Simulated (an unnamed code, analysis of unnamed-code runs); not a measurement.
# MgAl2C2(001): segregation of V_Al

Question: does neutral V_Al prefer the (001) surface of MgAl2C2 or the inside, and by how much? The same defect is put at one site in each of several layers from the top towards the middle of one slab. Model: a cell of 90 host atoms with 1 Al taken out.

Main program and level: unnamed code; plane-wave PAW DFT, PBEsol; a slab with vacuum, neutral defects.

Report form: the programs' logs are mostly left out.

## 1. Starting point

The cell holds 89 atoms: 18 Mg, 35 Al and 36 C. Its edges and angles: a = 10.172 Å, b = 10.172 Å, c = 23.000 Å, α = 90.0°, β = 90.0°, γ = 120.0°. It derives from MgAl2C2 (space group P-3m1), repeated 3×3×1. Vacuum lies along c. Nearest the centre at fractional (0.444, 0.556, 0.712): C48 at 2.00 Å, C58 at 2.00 Å, C19 at 2.00 Å, Mg51 at 2.79 Å, Mg42 at 2.79 Å, Mg81 at 2.79 Å, Al84 at 3.39 Å, Al74 at 3.39 Å.

The cell's shortest repeat is 10.2 Å.

## 2. The clean slab

The slab is cut stoichiometric, symmetric and without a dipole, at the in-plane lattice of the database's bulk structure, and all its atoms relax. Miller indices refer to pymatgen's conventional standard cell, whose axes can be ordered otherwise than in the space-group symbol.

slab/input.yaml reads:

```yaml
crystal:
  lattice:
    - [3.390646, 0.0, 0.0]
    - [-1.695323, 2.936386, 0.0]
    - [0.0, 0.0, 23.0]
  atoms:
    - { symbol: Mg, position: [0.0, 0.0, 0.3733975] }
    - { symbol: Mg, position: [0.0, 0.0, 0.6266025] }
    - { symbol: Al, position: [0.3333333, 0.6666667, 0.4620215] }
    - { symbol: Al, position: [0.6666667, 0.3333333, 0.2847734] }
    - { symbol: Al, position: [0.3333333, 0.6666667, 0.7152266] }
    - { symbol: Al, position: [0.6666667, 0.3333333, 0.5379785] }
    - { symbol: C, position: [0.6666667, 0.3333333, 0.4417831] }
    - { symbol: C, position: [0.3333333, 0.6666667, 0.3050119] }
    - { symbol: C, position: [0.6666667, 0.3333333, 0.6949881] }
    - { symbol: C, position: [0.3333333, 0.6666667, 0.5582169] }
basis:
  ecutwfc: 420
  xc_grid: 2
hamiltonian:
  xc: pbesol
kpoints:
  mp_grid: { grid: [3, 3, 1] }
scf:
  occupations: { method: fermi_dirac, width: 0.01 }
  max_iter: 100
relax:
  f_tol: 0.01
  max_steps: 100
  random_displacement: { amplitude: 0.03, seed: 9399 }
output:
  forces: true
  eigenvalues: true
```

Run with:

```console
> dft run input.yaml --threads 4 --pin off --max-ram 18841MiB --backend cpu --events-out ev --progress --plain --runs-dir out
```

It took 6.6 s on 4 threads of Arm Neoverse V2, shared host; peak memory 0.49 GiB; 23 s of CPU time.

Step by step:

```tsv
step	energy less that of the first step (eV)	largest force component (eV/Å)
1	0.0000	0.5605
2	-0.0751	0.2891
3	-0.0966	0.1047
4	-0.0978	0.0151
5	-0.0978	0.0025
```

The atoms that moved most (Å, from the sites as typed, ahead of the random displacement, the mean shift of all atoms taken out):

```tsv
atom	dx	dy	dz	length
Al4	0.000	0.000	0.094	0.094
Al5	0.000	0.000	-0.094	0.094
Mg1	0.000	0.000	0.044	0.044
Mg2	0.000	0.000	-0.043	0.043
C10	0.000	0.000	-0.038	0.038
C7	0.000	0.000	0.037	0.037
C8	0.000	0.000	0.033	0.033
C9	0.000	0.000	-0.033	0.033
```

With the common shift taken out, atoms move by up to 0.09 Å from the bulk-cut sites, and by up to 0.09 Å along the normal.

On a dense mesh the slab's energy differs by 84 meV an atom, so the supercells take one more k-point along each vector.

## 3. Does the supercell reconstruct?

The clean supercell is relaxed from displaced atoms, since a reconstruction that only the larger cell allows would otherwise be counted to the defect.

pristine.relax/input.yaml reads:

```yaml
crystal:
  lattice:
    - [10.171938, 0.0, 0.0]
    - [-5.085969, 8.809158, 0.0]
    - [0.0, 0.0, 23.0]
  atoms:
    - { symbol: Mg, position: [-0.00010725, 0.00051955, 0.37521518] }
    - { symbol: Mg, position: [-0.00013587, 0.00052519, 0.62463888] }
    - { symbol: Al, position: [0.11098728, 0.22273624, 0.46266078] }
    - { symbol: Al, position: [0.22213697, 0.11164408, 0.28878472] }
[... 80 atom lines left out ...]
    - { symbol: Al, position: [0.77764152, 0.88942385, 0.71106757] }
    - { symbol: Al, position: [0.88875991, 0.77829214, 0.53719508] }
    - { symbol: C, position: [0.88876472, 0.77829119, 0.44333556] }
    - { symbol: C, position: [0.77769213, 0.88942152, 0.30637515] }
    - { symbol: C, position: [0.88875343, 0.77831311, 0.69348014] }
    - { symbol: C, position: [0.77764922, 0.8894026, 0.55650591] }
basis:
  ecutwfc: 420
  xc_grid: 2
hamiltonian:
  xc: pbesol
kpoints:
  mp_grid: { grid: [2, 2, 1] }
scf:
  occupations: { method: fermi_dirac, width: 0.01 }
  max_iter: 100
output:
  forces: true
relax:
  f_tol: 0.015
  max_steps: 80
  random_displacement: { amplitude: 0.05, seed: 9408 }
```

Elapsed: 3.4 min, on 4 threads; peak memory 10 GiB; 13 min of CPU time.

Atoms end at most 0.02 Å from the small cell's positions, so the small cell's structure is at least a local minimum.

## 4. The defect, layer by layer

Each layer's defect is relaxed from random displacements. Layer 1 is shown in full.

layer1_M1.relax/input.yaml reads:

```yaml
crystal:
  lattice:
    - [10.171938, 0.0, 0.0]
    - [-5.085969, 8.809158, 0.0]
    - [0.0, 0.0, 23.0]
  atoms:
    - { symbol: Mg, position: [-0.00011688, 0.00052422, 0.37448036] }
    - { symbol: Mg, position: [-0.00012465, 0.00052235, 0.62537013] }
    - { symbol: Al, position: [0.11099339, 0.22274442, 0.46222229] }
    - { symbol: Al, position: [0.22210799, 0.11163711, 0.28775353] }
    - { symbol: Al, position: [0.11098653, 0.22274452, 0.71209879] }
    - { symbol: Al, position: [0.22210362, 0.11163464, 0.53762811] }
    - { symbol: C, position: [0.22210556, 0.11163503, 0.44227522] }
    - { symbol: C, position: [0.11099692, 0.22274821, 0.30569841] }
[... 77 atom lines left out ...]
    - { symbol: C, position: [0.88877241, 0.77830395, 0.44227573] }
    - { symbol: C, position: [0.77766463, 0.88941515, 0.30570152] }
    - { symbol: C, position: [0.88876337, 0.77829792, 0.69415265] }
    - { symbol: C, position: [0.77765787, 0.88941184, 0.55757748] }
basis:
  ecutwfc: 420
  xc_grid: 2
hamiltonian:
  xc: pbesol
kpoints:
  mp_grid: { grid: [2, 2, 1] }
magnetization:
  spin_polarized: true
  initial_magnetization: 1
  spin_locking: { lock_magnetization: hard }
scf:
  occupations: { method: fermi_dirac, width: 0.01 }
  max_iter: 80
output:
  forces: true
relax:
  f_tol: 0.03
  max_steps: 90
  random_displacement: { amplitude: 0.05, seed: 9400 }
```

Wall time 36 min (4 threads); peak memory 12 GiB.

Step by step:

```tsv
step	energy less that of the first step (eV)	largest force component (eV/Å)
1	0.0000	1.5411
2	-1.7781	0.7304
3	-2.3899	0.1670
4	-2.4218	0.1310
5	-2.4289	0.0346
6	-2.4302	0.0308
7	-2.4304	0.0302
8	-2.4297	0.0428
9	-2.4307	0.0417
10	-2.4311	0.0039
11	-2.4311	0.0039
12	-2.4311	0.0026
```

Relaxation step 8 was tried and not accepted.

The atoms that moved most (Å, from the sites as typed, ahead of the random displacement, the mean shift of all atoms taken out):

```tsv
atom	dx	dy	dz	length
Mg81	-0.164	-0.101	0.200	0.277
Mg42	0.003	0.191	0.199	0.276
Mg51	0.147	-0.088	0.187	0.254
C48	0.161	-0.092	-0.146	0.236
C19	-0.162	-0.093	-0.128	0.226
C58	0.000	0.184	-0.117	0.218
Mg61	-0.001	0.025	-0.049	0.055
Mg12	-0.018	-0.008	-0.045	0.049
```

The atoms nearest to the centre after the run:

```tsv
atom	distance (Å)
C19	2.208
C58	2.209
C48	2.214
Mg42	2.516
Mg81	2.519
Mg51	2.540
Al5	3.398
Al35	3.400
Al15	3.400
Al74	3.402
Al54	3.408
Al84	3.410
```

All relaxations:

```tsv
layer	depth (Å)	moment (μB)	outcome	structures computed	largest displacement from the input (Å)	time
1	0.00	1	converged	12	0.28	36 min
2	4.01	1	converged	6	0.27	16 min
```

The relaxation ends 27 meV an atom lower than the displaced start, with a largest force component of 0.0026 eV/Å.

## 5. Energies and states

Single points on the relaxed structures give the energies, all at one sampling, and show where the defect's states lie.

layer2_M1.point.pbesol/input.yaml reads:

```yaml
crystal:
  lattice:
    - [10.171938, 0.0, 0.0]
    - [-5.085969, 8.809158, 0.0]
    - [0.0, 0.0, 23.0]
  atoms:
    - { symbol: Mg, position: [0.00029057, 0.00118084, 0.37393781] }
    - { symbol: Mg, position: [0.0004301, 0.00046748, 0.6258148] }
[... 30 atom lines left out ...]
    - { symbol: Al, position: [0.45358675, 0.24039711, 0.46907625] }
[... 6 atom lines left out ...]
    - { symbol: C, position: [0.43850567, 0.21025164, 0.55986483] }
[... 2 atom lines left out ...]
    - { symbol: Al, position: [0.45356956, 0.54737013, 0.46913481] }
[... 5 atom lines left out ...]
    - { symbol: C, position: [0.43854152, 0.56251762, 0.55987906] }
[... 22 atom lines left out ...]
    - { symbol: Al, position: [0.76066246, 0.54742054, 0.46913985] }
[... 6 atom lines left out ...]
    - { symbol: C, position: [0.79077473, 0.56251473, 0.55987588] }
[... 9 atom lines left out ...]
    - { symbol: C, position: [0.77854488, 0.89025399, 0.55725599] }
basis:
  ecutwfc: 420
  xc_grid: 2
hamiltonian:
  xc: pbesol
kpoints:
  mp_grid: { grid: [2, 2, 1] }
magnetization:
  spin_polarized: true
  initial_magnetization: 1
  spin_locking: { lock_magnetization: hard }
scf:
  occupations: { method: fermi_dirac, width: 0.01 }
  max_iter: 80
output:
  forces: true
  eigenvalues: true
  eigenstates: { localisation: true }
  populations: true
  write_density: true
  write_potential: true
  volumetric_format: npy
checkpoint:
  write: "../layer2_M1.point.pbesol.run"
  compress: false
  write_wavefunctions: false
  write_every: 100000
```

The job ended after 6.4 min (4 threads; peak memory 12 GiB).

From eigenstates.tsv, first k-point; energies on the run's zero. The participation number counts the atoms that a state is spread over, of 89; bands count from 0.

```tsv
spin	band	energy (eV)	occupation	participation	largest share on	share
down	206	1.684	1.00	13.5	C58	0.11
down	207	1.710	1.00	16.6	C46	0.17
down	208	1.764	1.00	27.6	C76	0.07
down	209	1.765	1.00	27.5	C66	0.07
down	210	2.006	0.48	31.6	C40	0.07
down	211	2.010	0.39	32.4	C79	0.06
down	212	2.031	0.07	29.7	C57	0.05
down	213	2.033	0.06	30.5	C18	0.05
down	214	2.239	0.00	13.9	C40	0.21
down	215	2.247	0.00	13.3	C79	0.18
down	216	3.951	0.00	45.9	Al63	0.05
up	208	1.731	1.00	27.0	C79	0.07
up	209	1.733	1.00	27.1	C40	0.09
up	210	1.940	1.00	32.5	C79	0.07
up	211	1.943	1.00	32.5	C40	0.08
up	212	1.984	1.00	32.0	C18	0.04
up	213	1.984	1.00	32.0	C28	0.04
up	214	2.157	0.00	20.6	C79	0.13
up	215	2.164	0.00	19.4	C40	0.16
up	216	3.943	0.00	46.0	Al63	0.05
up	217	4.311	0.00	45.9	Al35	0.04
up	218	4.411	0.00	49.3	Al44	0.08
```

Valence electrons by atom (Löwdin), nearest atoms first, with the excess over far atoms of the same element, which can also hold differences between inequivalent host sites (the log counts sites from 0):

```tsv
atom	distance from the centre (Å)	electrons	excess
C49	2.13	5.294	0.022
C40	2.13	5.290	0.018
C79	2.14	5.295	0.023
Al43	2.39	2.355	-0.026
Al33	2.39	2.355	-0.026
Al72	2.40	2.355	-0.026
C46	2.41	5.386	0.115
Mg81	2.54	8.427	0.027
```

The largest moments in the atoms' spheres: C79 0.06, C49 0.05, C40 0.04, C57 0.03, C28 0.03, C18 0.03 μB.

Spin density in the ca plane at fractional y = 0.445, through the centre, with atoms of Al and C within 0.45 Å of it.

Ten even steps from '0' (-0.04 × 1e-2 e/Å³) to '9' (1.66 × 1e-2 e/Å³), each cell a mean:
```
00000001100000000000000110000002431000000000
00000000000000001100000000000003951000000000
00000000000000001000000000000002940000000000
00000000000000001100000000000013851000000000
00000001100000000000000000000001321000000000
00000011110000000000000000000000000000000000
00000012110000000000012332100000000000000000
00000011100000000000012343100000000000000000
00000001000000122000001121100012320000000000
00000000000000134100000000000014830000000000
00000000000000023000000000000003820000000000
00000000000000133100000000000014731000000000
00000001100000111000001221100002320000000000
00000011100000000000012343100000000000000000
00000012210000000000001221000000000000000000
00000011100000000000000000000000100000000000
00000001000000000000000000000002331000000000
00000000000000001100000000000013951000000000
00000000000000001000000000000002940000000000
00000000000000001100000000000003851000000000
00000001100000000000000110000001321000000000
00000011210000000000000000000000000000000000
00000012210000000000000000000000000000000000
00000011110000000000000100000000110000000000
```
Columns run along c (16.0 Å, from fractional 0.19 to 0.89 of the cell), rows up along a (10.2 Å). Atoms in or near the plane, at fractional coordinates: Al at (0.29, 0.22), Al at (0.54, 0.22), C at (0.44, 0.23), C at (0.69, 0.22), Al at (0.29, 0.56), C at (0.43, 0.56), C at (0.69, 0.56), Al at (0.29, 0.89), Al at (0.54, 0.89), C at (0.44, 0.89), C at (0.69, 0.89).

Valence density in the ca plane at fractional y = 0.445, through the centre, with atoms of Al and C within 0.45 Å of it. It is the smooth field of the valence electrons, not physical close to the nuclei.

Ten even steps from '0' (0.0 e/Å³) to '9' (1.7 e/Å³), each cell a mean:
```
00000011110000123321111111000013432100000000
00000000000001258742100000000126873100000000
00000000000001379963100000000137984100000000
00000000110001258742100011000125863100000000
00000111110000123321111111000012332100000000
00000112211000011111111221100001111000000000
00000012211000001100001111110000110000000000
00000112210000111110000111000011111000000000
00000111110001234311000000000123431000000000
00000000000002488621000000000137863100000000
00000000000012699731000000000148983100000000
00000000110002478521000000000136862100000000
00000111110001233211000000000113331000000000
00000112211000111110000111100011111000000000
00000012211000001100011111110000110000000000
00000112210000011111111221100001111000000000
00000111110000124421111111000012432100000000
00000000000001268852100010000126873100000000
00000000000001379963100000000137984100000000
00000000110001257742100010000125873100000000
00000011110000123321111111000012332100000000
00000012211000011111011221100001111000000000
00000012211000001100011221100000110000000000
00000012211000011111111221000001111000000000
```
Columns run along c (16.0 Å, from fractional 0.19 to 0.89 of the cell), rows up along a (10.2 Å). Atoms in or near the plane, at fractional coordinates: Al at (0.29, 0.22), Al at (0.54, 0.22), C at (0.44, 0.23), C at (0.69, 0.22), Al at (0.29, 0.56), C at (0.43, 0.56), C at (0.69, 0.56), Al at (0.29, 0.89), Al at (0.54, 0.89), C at (0.44, 0.89), C at (0.69, 0.89).

Electrostatic potential energy in the ca plane at fractional y = 0.445, through the centre, with atoms of Al and C within 0.45 Å of it. With pseudopotentials it is smooth inside the atoms' cores, unlike the true potential.

Values in eV, 13 rows by 16 columns, each cell a mean:
```
  5  -2 -11  -2   4  -3  -8  -6 -10   1   4  -8  -4   6   6   6
  5  -7  -8  -6   5 -14 -22  -9  -9  -1   5 -22 -13   7   6   6
  6   2  -6   1   2   1  -2  -2  -5   2   3   0   1   5   6   6
  6   6   4   3  -2   1  -5   0   4   0  -2   0  -3   4   6   6
  6   1  -7   1   2  -1  -2   4   6   2   1  -2   1   5   6   6
  5  -7  -7  -6   5 -22 -12   6   7   5   4 -25 -10   7   6   6
  5  -2 -10  -1   3  -7  -4   5   7   4   2  -9  -1   6   6   6
  6   5   3   3  -2   1  -5   1   5   0  -2   1  -2   4   6   6
  6   4  -1   2   0   2  -1   0  -1   1   1   2   0   5   6   6
  5  -5 -10  -4   4 -10 -17  -8 -10   0   5 -16  -9   7   6   6
  5  -5 -10  -4   4  -8 -15  -8 -10   0   5 -16  -9   6   6   6
  6   4   0   2   0   2  -1   0  -1   2   0   2   0   5   6   6
  6   5   3   2  -1   1  -3   1   2   2  -1   1  -2   4   6   6
```
Columns run along c (16.0 Å, from fractional 0.19 to 0.89 of the cell; values clipped at the 3rd and 97th percentile), rows up along a (10.2 Å). Atoms in or near the plane, at fractional coordinates: Al at (0.29, 0.22), Al at (0.54, 0.22), C at (0.44, 0.23), C at (0.69, 0.22), Al at (0.29, 0.56), C at (0.43, 0.56), C at (0.69, 0.56), Al at (0.29, 0.89), Al at (0.54, 0.89), C at (0.44, 0.89), C at (0.69, 0.89).

Against the clean slab and Al (fcc):

```tsv
layer	depth (Å)	total moment (μB)	formation energy (eV)	against the deepest layer (eV)
1	0.00	1	4.99	0.19
2	4.01	1	4.80	0.00
```

## 6. What came out

```yaml
highest_less_deepest_of_the_layers_obtained_pbesol: 0.19 eV
layer_of_the_lowest_energy_pbesol: 2
```

**Reading.** Under PBEsol V_Al is 0.19 eV higher in layer 1 than in layer 2, 4.0 Å down, so of the sites run the one at the surface is the less favoured. The clean slab's gap at this sampling is 1.82 eV. Limits: neutral states alone; one site a layer, which need not be the same crystallographic site in every layer, at most four layers; one defect on one side of the slab, 10.2 Å from its images and with no dipole correction; the deepest layer of so thin a slab is not yet bulk, and the thickness was not varied; the in-plane lattice is the database's, not relaxed here; no adsorbates, no temperature.

[Logs are printed without paths, hosts, clocks, repeated set-up lines and the standing remarks that a program may print on its own settings, such as how far it seeks lower states.]

[Hosts, paths, dates, database ids (printed as entryN), source tags and the programs' standing remarks are cut or masked in the printed files.]

[Maps of the electrostatic potential energy from the unnamed code leave out the sawtooth potential of an applied field or a dipole correction, so their vacuum need not be flat.]
